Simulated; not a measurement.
# WSeS (model structure) sheet: optical absorption, part 2 of 2

A sheet has no bulk dielectric constant, so the results for WSeS (model structure) are given per area. The structure is a model built here, which may or may not match a known phase.

DFT, PBE, plane-wave PAW, default files, scalar-relativistic, independent-particle optical response without local fields.

So far: The starting structure; Relaxation.

## (3) Ground state and bands

First the ground state: is it a metal or has it a gap?

This step: DFT, PBE, plane-wave PAW, default files, scalar-relativistic, ground state.

input.yaml

```yaml
crystal:
  lattice:
    - [3.2519147104, -2.8e-09, 0.0]
    - [-1.6259573527, 2.8162407515, 0.0]
    - [0.0, 0.0, 30.276815125]
  atoms:
    - { symbol: W, position: [0.0, 0.0, 0.3139014229] }
    - { symbol: Se, position: [0.3333333333, 0.6666666667, 0.3704813718] }
    - { symbol: S, position: [0.3333333333, 0.6666666667, 0.2631243946] }
  periodic: [true, true, false]
kpoints:
  mp_grid: { grid: [8, 8, 1] }
  band_path:
    path:
      - [0.0, 0.0, 0.0]
      - [0.5, 0.0, 0.0]
      - [0.33333333, 0.33333333, 0.0]
      - [0.0, 0.0, 0.0]
    npoints: 20
scf:
  occupations: { method: fermi_dirac, width: 0.05 }
  n_extra_bands: 7
hamiltonian:
  xc: pbe
  pseudopotentials: { kind: paw }
output:
  forces: true
  stress: true
  populations: true
  write_bands: true
  write_density: true
  write_potential: true
  elf: true
  volumetric_format: npy
```

On the command line:

```bash
$ dft run input.yaml --threads 4 --pin off --max-ram 8192MiB --backend cpu --events-out ev --progress --plain --runs-dir out
```

Numbers of over 12 decimals in the logs are rounded to 6 here.

The log of the run:

```text
[...]
Crystal: 3 atoms, lattice volume = 277.280 Å³
Basis set: ecut = 420 eV, 5525 PW (Γ), exchange–correlation on 48×48×432 points (8 copies of the dense FFT grid, shifted against one another)
Bands: 25, of which v1, the nominal top of the filled ones, is band 18 counted from 1 (17 counted from 0)
Symmetry: 6 space group operations
[...]
k-points: 10 of 64 (time reversal used)
[...]
SCF iter   1: F=—  HF=-16758.018098 eV  |F-HF|=—  |Δ(HF+E_count)|=         —  Δρ=2.66e-3  dr2=1.09e-1  ethr=1.77e-3  ⟨swp⟩=15.3  Hψ=2108  notcnv=0
[...]
SCF iter   9: F=-16758.018144 eV  HF=-16758.018144 eV  |F-HF|=2.43e-8  |Δ(HF+E_count)|=   3.52e-8  Δρ=2.79e-6  dr2=7.32e-8  ethr=2.78e-10  ⟨swp⟩=27.9  Hψ=2791  notcnv=0
SCF 1 converged in 9 iterations: F = -16758.018144 eV  dr2 = 7.32e-8
[...]
NSCF: frozen V_eff on 61 k-points
WARN: The input density's exchange-correlation potential varies sharply where the density is thin. Do not read a vacuum level from v_tot or v_xc, or from such a field of the output density. On a cell that repeats whose density bears no net charge and no dipole along the vacuum's axis use v_es (v_loc + v_h of the components); under efield.dipole_correction with no amplitude use v_es + v_field, which holds any external [...]
SCF converged after 9 iterations
Free energy (F): -16758.018144 eV
[...]
Internal energy: -16758.018144 eV  (E = F + TS)
E sigma→0 (E₀):  -16758.018144 eV
Fermi energy:    -4.541136 eV
[...]
--- Forces (eV/Å), atoms counted from 1 ---
  atom   1  W      0.00000000    -0.00000000    -0.00355774
  atom   2  Se     0.00000000     0.00000000    -0.00112705
  atom   3  S      0.00000000     0.00000000     0.00465213
  max |Σ_I F_I| component: 3.27e-5 eV/Å
--- 2D stress c σ (N/m, compression-positive) ---
        0.028296       0.000000       0.000000
        0.000000       0.028296       0.000000
        0.000000       0.000000       0.000000
  P = ½ c Tr σ = 0.0283 N/m
--- Band table (eV; the first three rows and the last of 10) ---
  k-point 0: bands = [... 14 lower, -7.6280, -6.6937, -6.6937, -5.4851, -2.5199, -2.5199, -2.2854 (-2.2854°), -2.2854 (-2.2854°), ... 3 higher]
  k-point 1: bands = [... 14 lower, -7.9467, -6.9842, -6.7427, -5.6146, -3.0024, -2.6926, -2.5686, -2.0866, ... 3 higher]
  k-point 2: bands = [... 14 lower, -8.0117, -7.1247, -7.0332, -6.2152, -3.3643, -2.9357, -2.3662, -1.4122, ... 3 higher]
  k-point 9: bands = [... 14 lower, -8.9980, -8.7022, -7.6468, -5.5760, -3.4928, -2.2277, -1.8310, -0.4669, ... 3 higher]
  ° read free of the cell's end (the report's vacuum.weakly_bound_levels)
--- Löwdin populations: 3 sites ---
  site symbol       q [e]
     0      W     13.5571
     1     Se     16.0903
     2      S      6.1282
  spilling = 0.006235 (of n_electrons = 36.000000)
```

It took 6 s on 4 threads of Arm Neoverse V2, shared host; peak memory 0.67 GiB; 23 s of CPU time.

This step gave:

```
free energy                  : -16758.0181 eV
Fermi energy                 : -4.541 eV
gap by band count            : 1.992 eV
electrons                    : 36
symmetry operations          : 6
gap on the k-mesh            : 1.992 eV
gap on the path              : 1.699 eV
least direct gap on the path : 1.699 eV
```

There is a gap, 1.70 eV on the path, so no carriers' term is needed.

Electronic bands along the path, in eV, zero at the Fermi level; v1 is the highest filled band, c1 the lowest empty one:

| point | v4 | v3 | v2 | v1 | c1 | c2 | c3 | c4 |
| --- | --- | --- | --- | --- | --- | --- | --- | --- |
| Γ | -3.09 | -2.15 | -2.15 | -0.94 | 2.02 | 2.02 | 2.26 | 2.26 |
| halfway | -3.47 | -2.58 | -2.49 | -1.67 | 1.18 | 1.60 | 2.17 | 3.13 |
| M | -4.07 | -3.00 | -1.91 | -1.78 | 1.73 | 2.07 | 2.94 | 3.66 |
| halfway | -4.21 | -3.57 | -3.00 | -1.24 | 1.43 | 2.35 | 2.75 | 3.56 |
| K | -4.66 | -4.12 | -3.19 | -0.88 | 0.82 | 2.22 | 2.86 | 4.30 |
| halfway | -4.15 | -2.95 | -2.30 | -1.58 | 0.94 | 1.69 | 2.01 | 3.48 |
| Γ | -3.09 | -2.15 | -2.15 | -0.94 | 2.02 | 2.02 | 2.26 | 2.26 |

Electrostatic potential energy in the ca plane at fractional y = 0.667, with atoms of Se and S within 0.2 Å of it. With pseudopotentials it is smooth inside the atoms' cores, unlike the true potential.

Values in eV, 5 rows by 16 columns, each cell a mean:
```
  0   0   0   0   0   0  -1  -4 -17 -14  -4  -2  -1   0   0   0
  0   0   0   0   0   0  -2  -9 -12 -11 -11  -4  -1   0   0   0
  0   0   0   0   0   0 -12 -29 -10 -11 -20 -14  -1   0   0   0
  0   0   0   0   0   0 -14 -30 -12 -12 -17 -15  -1   0   0   0
  0   0   0   0   0   0  -5 -17 -10 -10 -18  -8  -1   0   0   0
```
Atoms in or near the plane, at fractional coordinates: Se at (0.37, 0.33), S at (0.26, 0.33).

Valence density in the ca plane at fractional y = 0.667, with atoms of Se and S within 0.2 Å of it. It is the smooth field of the valence electrons, not physical close to the nuclei.

Ten steps, logarithmic in the rise over the least value, from '0' (0 e/Å³) to '9' (24 e/Å³), each cell a mean:
```
00000000000000011122321111000000000000000000
00000000000000011122321111000000000000000000
00000000000000122222222222100000000000000000
00000000000001233321112355310000000000000000
00000000000012332321113699521000000000000000
00000000000012322321113699521000000000000000
00000000000002333321112466320000000000000000
00000000000001122222222222110000000000000000
```
Atoms in or near the plane, at fractional coordinates: Se at (0.37, 0.33), S at (0.26, 0.33).

## (4) Spectrum

The spectrum is a sum over vertical transitions between filled and empty bands at the fixed density, so many empty bands are needed.

This step: DFT, PBE, plane-wave PAW, default files, scalar-relativistic, independent-particle optical response without local fields.

input.yaml, the sections that differ from step 3:

```yaml
kpoints:
  mp_grid: { grid: [8, 8, 1] }
scf:
  occupations: { method: fixed }
output:
  optics:
    e_range: [0, 15]
    de: 0.05
    sigma: 0.1
    nscf_kmesh: { grid: [21, 21, 1] }
    bands: { spectra_wanted_up_to: 15 }
# crystal, hamiltonian: as in step 3
```

The log of the run:

```text
[...]
Crystal: 3 atoms, lattice volume = 277.280 Å³
Basis set: ecut = 420 eV, 5525 PW (Γ)
Bands: 22, of which v1, the nominal top of the filled ones, is band 18 counted from 1 (17 counted from 0)
Symmetry: 6 space group operations
[...]
k-points: 10 of 64 (time reversal used)
[...]
SCF iter   1: F=—  HF=-16758.017707 eV  |F-HF|=—  |Δ(HF+E_count)|=         —  Δρ=2.66e-3  dr2=1.08e-1  ethr=1.77e-3  ⟨swp⟩=7.2  Hψ=1178  notcnv=0  defer=18
[...]
SCF iter  13: F=-16758.018134 eV  HF=-16758.018134 eV  |F-HF|=1.82e-11  |Δ(HF+E_count)|=  1.46e-11  Δρ=1.37e-8  dr2=2.09e-12  ethr=1.00e-12  ⟨swp⟩=10.8  Hψ=1134  notcnv=0
SCF 1 converged in 13 iterations: F = -16758.018134 eV  dr2 = 2.09e-12
[...]
output.optics: what the bands over the 69 summed would add to eps1, eps2 and the energy-loss function is held between a lower and an upper bound (7 Lanczos steps). eps1, eps2 and their loss function (loss_summed_bands) are given on every row as the summed bands alone make them. Along an axis, on a row where the two bounds hold the loss function to about 1 % of the greater of itself and 0.5 % of |1/eps|, its cell (loss_completed) is given, with the completed eps1 and eps2 that it is formed of (a cell that is left empty reads nan in the table and null in the record). The two bounds hold it so along every axis on all 301 rows up to 15.000 eV. [rest of the remark cut]
SCF converged after 13 iterations
Free energy (F): -16758.018134 eV
[...]
Internal energy: -16758.018134 eV  (E = F + TS)
E sigma→0 (E₀):  -16758.018134 eV
Fermi energy:    -5.484739 eV
[...]
--- Band table (eV; the first three rows and the last of 10) ---
  k-point 0: bands = [... 14 lower, -7.6277, -6.6934, -6.6934, -5.4847, -2.5195, -2.5195, -2.2852, -2.2852]
  k-point 1: bands = [... 14 lower, -7.9463, -6.9840, -6.7424, -5.6142, -3.0020, -2.6923, -2.5683, -2.0863]
  k-point 2: bands = [... 14 lower, -8.0114, -7.1244, -7.0329, -6.2149, -3.3639, -2.9354, -2.3659, -1.4119]
  k-point 9: bands = [... 14 lower, -8.9977, -8.7019, -7.6465, -5.5757, -3.4925, -2.2274, -1.8307, -0.4665]
```

The job ended after 64 s (4 threads; peak memory 1.4 GiB).

Numbers from this step:

```
static polarisability along x                         : 7.146 Å
onset (0.5 % absorbance, or the direct gap if higher) : 1.699 eV
strongest absorbance peak                             : 4.020 eV
peak absorbance                                       : 20.63 %
least direct gap on the mesh                          : 1.699 eV
bands summed                                          : 69
spectra valid up to                                   : 21.88 eV
program's estimate of the k-sum error in Im epsilon   : 0.07 %
electrons in the f-sum                                : 22.38
```

The absorbance of the free sheet, E ∥ x or y has structure finer than the step of the table below, so its rows give means over 0.5 eV, whole bins alone (the curve runs from 0 to 15 eV). Peaks (eV: height): 3.05: 20.3, 4.00: 20.6, 5.35: 17.9, 6.40: 18.9, 7.05: 18.1, 8.20: 11.2, 10.90: 14.9.

The absorbance of the free sheet, E ∥ x or y by photon energy; means over each step:

| photon energy (eV) | absorbance of the free sheet, E ∥ x or y (%) |
| --- | --- |
| 1.0 | 0 |
| 1.5 | 0.545 |
| 2.0 | 4.24 |
| 2.5 | 11.8 |
| 3.0 | 17.2 |
| 3.5 | 14.8 |
| 4.0 | 18.5 |
| 4.5 | 16.5 |
| 5.0 | 13.8 |
| 5.5 | 16.6 |
| 6.0 | 15.0 |
| 6.5 | 16.3 |
| 7.0 | 14.9 |
| 7.5 | 8.63 |
| 8.0 | 10.5 |
| 8.5 | 9.13 |
| 9.0 | 9.96 |
| 9.5 | 11.5 |
| 10.0 | 12.2 |
| 10.5 | 13.2 |
| 11.0 | 13.8 |
| 11.5 | 11.7 |
| 12.0 | 10.5 |
| 12.5 | 10.8 |
| 13.0 | 9.42 |
| 13.5 | 7.84 |
| 14.0 | 7.85 |
| 14.5 | 7.33 |

The Im polarisability per area, E ∥ x or y has structure finer than the step of the table below, so its rows give means over 0.25 eV, whole bins alone (the curve runs from 0 to 15 eV). Peaks (eV: height): 2.600: 12.8, 3.050: 13.4, 4.000: 10.3, 5.350: 6.47, 6.400: 5.79.

Im polarisability per area, E ∥ x or y against photon energy; means over each step:

photon energy (eV), Im polarisability per area, E ∥ x or y (Å) and a bar:
```
     1.25        0.0 
     1.50        0.1 
     1.75        2.7 #######
     2.00        3.5 #########
     2.25        3.4 #########
     2.50        9.4 ########################
     2.75       11.3 #############################
     3.00       11.8 ##############################
     3.25        9.6 ########################
     3.50        8.2 #####################
     3.75        7.1 ##################
     4.00        9.8 #########################
     4.25        8.1 #####################
     4.50        7.2 ##################
     4.75        5.4 ##############
     5.00        4.7 ############
     5.25        6.1 ################
     5.50        5.6 ##############
     5.75        5.2 #############
     6.00        4.7 ############
     6.25        4.7 ############
     6.50        5.1 #############
     6.75        3.8 ##########
     7.00        4.5 ###########
     7.25        2.6 #######
     7.50        1.9 #####
     7.75        2.2 ######
     8.00        2.3 ######
     8.25        2.3 ######
     8.50        1.8 #####
     8.75        1.7 ####
     9.00        1.9 #####
     9.25        2.2 ######
     9.50        2.2 #####
     9.75        2.2 ######
    10.00        2.2 ######
    10.25        2.2 ######
    10.50        2.3 ######
    10.75        2.5 ######
    11.00        2.4 ######
    11.25        2.0 #####
    11.50        1.8 #####
    11.75        1.7 ####
    12.00        1.5 ####
    12.25        1.5 ####
    12.50        1.6 ####
    12.75        1.5 ####
    13.00        1.3 ###
    13.25        1.1 ###
    13.50        1.0 ###
    13.75        0.9 ##
    14.00        0.9 ##
    14.25        1.0 ###
    14.50        0.9 ##
    14.75        0.7 ##
```

Re polarisability per area, E ∥ x or y against photon energy:

photon energy (eV), Re polarisability per area, E ∥ x or y (Å) and a bar from the least value:
```
      0.0        7.1 ################
      0.5        7.3 ################
      1.0        7.9 ##################
      1.5        9.8 #####################
      2.0        9.9 #####################
      2.5       15.2 ##############################
      3.0        6.8 ################
      3.5        1.4 ######
      4.0        2.0 #######
      4.5       -0.9 ##
      5.0        0.4 #####
      5.5       -1.0 ##
      6.0       -1.3 ##
      6.5       -2.3 
      7.0       -1.6 #
      7.5       -1.4 ##
      8.0       -1.0 ##
      8.5       -1.2 ##
      9.0       -0.5 ###
      9.5       -0.7 ###
     10.0       -0.8 ###
     10.5       -0.7 ###
     11.0       -1.5 #
     11.5       -1.4 ##
     12.0       -1.4 ##
     12.5       -1.1 ##
     13.0       -1.6 #
     13.5       -1.3 ##
     14.0       -1.1 ##
     14.5       -1.3 ##
     15.0       -1.2 ##
```

## (5) Static response with local fields

A static field by perturbation theory: the induced potential is included, and the Born charges come with it.

This step: DFT, PBE, plane-wave PAW, default files, scalar-relativistic, static field response by perturbation theory with local fields.

Changes to input.yaml since step 4:

```diff
@@ -17,8 +17,2 @@
   pseudopotentials: { kind: paw }
-output:
-  optics:
-    e_range: [0, 15]
-    de: 0.05
-    sigma: 0.1
-    nscf_kmesh: { grid: [21, 21, 1] }
-    bands: { spectra_wanted_up_to: 15 }
+dielectric: {}
```

The log of the run:

```text
[...]
Crystal: 3 atoms, lattice volume = 277.280 Å³
Basis set: ecut = 420 eV, 5525 PW (Γ), exchange–correlation on 48×48×432 points (8 copies of the dense FFT grid, shifted against one another)
Bands: 22, of which v1, the nominal top of the filled ones, is band 18 counted from 1 (17 counted from 0)
Symmetry: 6 space group operations
k-points: 21 of 64 (irreducible under 2 space group operations, time reversal used)
[...]
SCF iter   1: F=—  HF=-16758.017963 eV  |F-HF|=—  |Δ(HF+E_count)|=         —  Δρ=2.67e-3  dr2=1.08e-1  ethr=1.77e-3  ⟨swp⟩=7.4  Hψ=2508  notcnv=0  defer=40
[...]
SCF iter  11: F=-16758.018144 eV  HF=-16758.018144 eV  |F-HF|=6.18e-11  |Δ(HF+E_count)|=  6.48e-10  Δρ=7.15e-8  dr2=5.07e-11  ethr=1.00e-12  ⟨swp⟩=11.9  Hψ=2583  notcnv=0
SCF 1 converged in 11 iterations: F = -16758.018144 eV  dr2 = 5.07e-11
[...]
DFPT response loops at Γ: preconditioner auto → none (the input reference at scf.mixing.eps_inf says where Resta's filter doesn't serve); β = 0.50; Broyden in place of MSR1
── the response to a field inside a basis, on 10×10×1 k-points: an SCF that follows is theirs, and a resumed run solves both again ──
Bands: 19, of which v1, the nominal top of the filled ones, is band 18 counted from 1 (17 counted from 0)
k-points: 30
[...]
Eigensolver: Dense (30 Hₖ)
SCF iter   1: F=—  HF=-16758.009059 eV  |F-HF|=—  |Δ(HF+E_count)|=         —  Δρ=9.34e-5  dr2=4.71e-6  ethr=1.00e-1
[...]
SCF iter   4: F=-16758.009065 eV  HF=-16758.009065 eV  |F-HF|=2.57e-8  |Δ(HF+E_count)|=   9.60e-8  Δρ=2.26e-6  dr2=3.73e-8  ethr=2.15e-9
SCF 1 converged in 4 iterations: F = -16758.009065 eV  dr2 = 3.73e-8
[...]
SCF converged after 11 iterations
Free energy (F): -16758.018144 eV
[...]
Internal energy: -16758.018144 eV  (E = F + TS)
E sigma→0 (E₀):  -16758.018144 eV
Fermi energy:    -5.484923 eV
[...]
--- Band table (eV; the first three rows and the last of 21) ---
  k-point 0: bands = [... 14 lower, -7.6279, -6.6935, -6.6935, -5.4849, -2.5197, -2.5197, -2.2853, -2.2853]
  k-point 1: bands = [... 14 lower, -7.9465, -6.9841, -6.7426, -5.6144, -3.0023, -2.6925, -2.5684, -2.0865]
  k-point 2: bands = [... 14 lower, -8.0115, -7.1246, -7.0331, -6.2150, -3.3642, -2.9356, -2.3661, -1.4121]
  k-point 20: bands = [... 14 lower, -8.8521, -8.6170, -7.3186, -5.9355, -3.2276, -2.4397, -2.1495, -0.6629]
--- Dielectric response (ions clamped): 3 representative field directions + reference, inside a basis on a mesh of 100 k-points (Σ response iterations 21) ---
  ε∞ (high-frequency dielectric tensor):
        3.832127     0.000000     0.000000
        0.000000     3.832127     0.000000
        0.000000     0.000000     1.176206
  α∞ (the layer's polarisability for a field applied outside it; Å, Gaussian; ε∞ is over the cell's 30.277 Å):
        6.823592     0.000000     0.000000
        0.000000     6.823592     0.000000
        0.000000     0.000000     0.424543
  Born effective charges Z* (e; rows j = field, columns β = displacement):
    site 0:
        -0.84868   -0.00000   -0.00000
        -0.00000   -0.84868   -0.00000
        -0.00000   -0.00000   -0.05936
    site 1:
         0.69362    0.00000    0.00000
         0.00000    0.69362   -0.00000
         0.00000    0.00000    0.03741
    site 2:
         0.15505   -0.00000   -0.00000
         0.00000    0.15505    0.00000
        -0.00000    0.00000    0.02195
  Z* charge neutrality: 1.094e-3 e pre-enforcement
  solved inside a basis spanned on kpoints, on 10×10×1 k-points transformed towards the longest dipole: ε∞ is read to err by 1.1e-2, Z* by 1.7e-2 e (field_mesh: kpoints solves on kpoints); Z* is corrected for what the basis lacks
```

It took 30 s on 4 threads; peak memory 1.1 GiB; 1.9 min of CPU time.

Numbers from this step:

| Item | Value |
| --- | --- |
| static polarisability along x | 6.824 Å |

Polarisability per area with local fields (Å):

```
6.82 0.00 0.00
0.00 6.82 0.00
0.00 0.00 0.42
```

Diagonal elements. Born, by row:

| atom | Z*xx (e) | Z*yy (e) | Z*zz (e) |
| --- | --- | --- | --- |
| W1 | -0.849 | -0.849 | -0.059 |
| Se2 | 0.694 | 0.694 | 0.037 |
| S3 | 0.155 | 0.155 | 0.022 |

The principal values of the polarisability per area with local fields are 0.42, 6.82 and 6.82 Å.

## (6) What came out

* gap on the path: 1.70 eV
* least direct gap on the path: 1.70 eV
* static polarisability along x: 7.15 Å
* onset (0.5 % absorbance, or the direct gap if higher): 1.70 eV
* strongest absorbance peak: 4.02 eV
* peak absorbance: 20.6 %
* static polarisability along x (static response with local fields): 6.82 Å

What this shows: At this level (PBE, independent particles) the WSeS sheet has a static in-plane polarisability of 7.15 Å (6.82 Å with local fields) and absorbs 4.4 % of green light at normal incidence. The gap on the path is direct, 1.70 eV. Lines 0.1 eV wide carry a tail of absorption under the direct gap, past the threshold already at 1.61 eV. In the base run the highest peak of the absorbance is 20.6 % of normally incident light, at 4.02 eV (E ∥ x, up to 15 eV). With local fields and the functional's kernel the static response is 6.82 against 7.15 for independent particles (-5 %). In the base spectrum excitons and phonon-assisted transitions are missing, and so are local fields; PBE gaps are as a rule too small, which pulls the onset down and the polarisability up. In the base run ε includes the program's bounded estimate of what the bands above those summed add. Spin-orbit coupling is left out although heavy atoms are present. In the base run the cell is 30.3 Å high, and the in-plane polarisability is (ε − 1) times that height over 4π; a run in another cell uses its own height.

[Logs are printed without paths, hosts, clocks, repeated set-up lines and the standing remarks that a program may print on its own settings, such as how far it seeks lower states.]

[Hosts, paths, dates, database ids (printed as entryN), source tags and the programs' standing remarks are cut or masked in the printed files.]
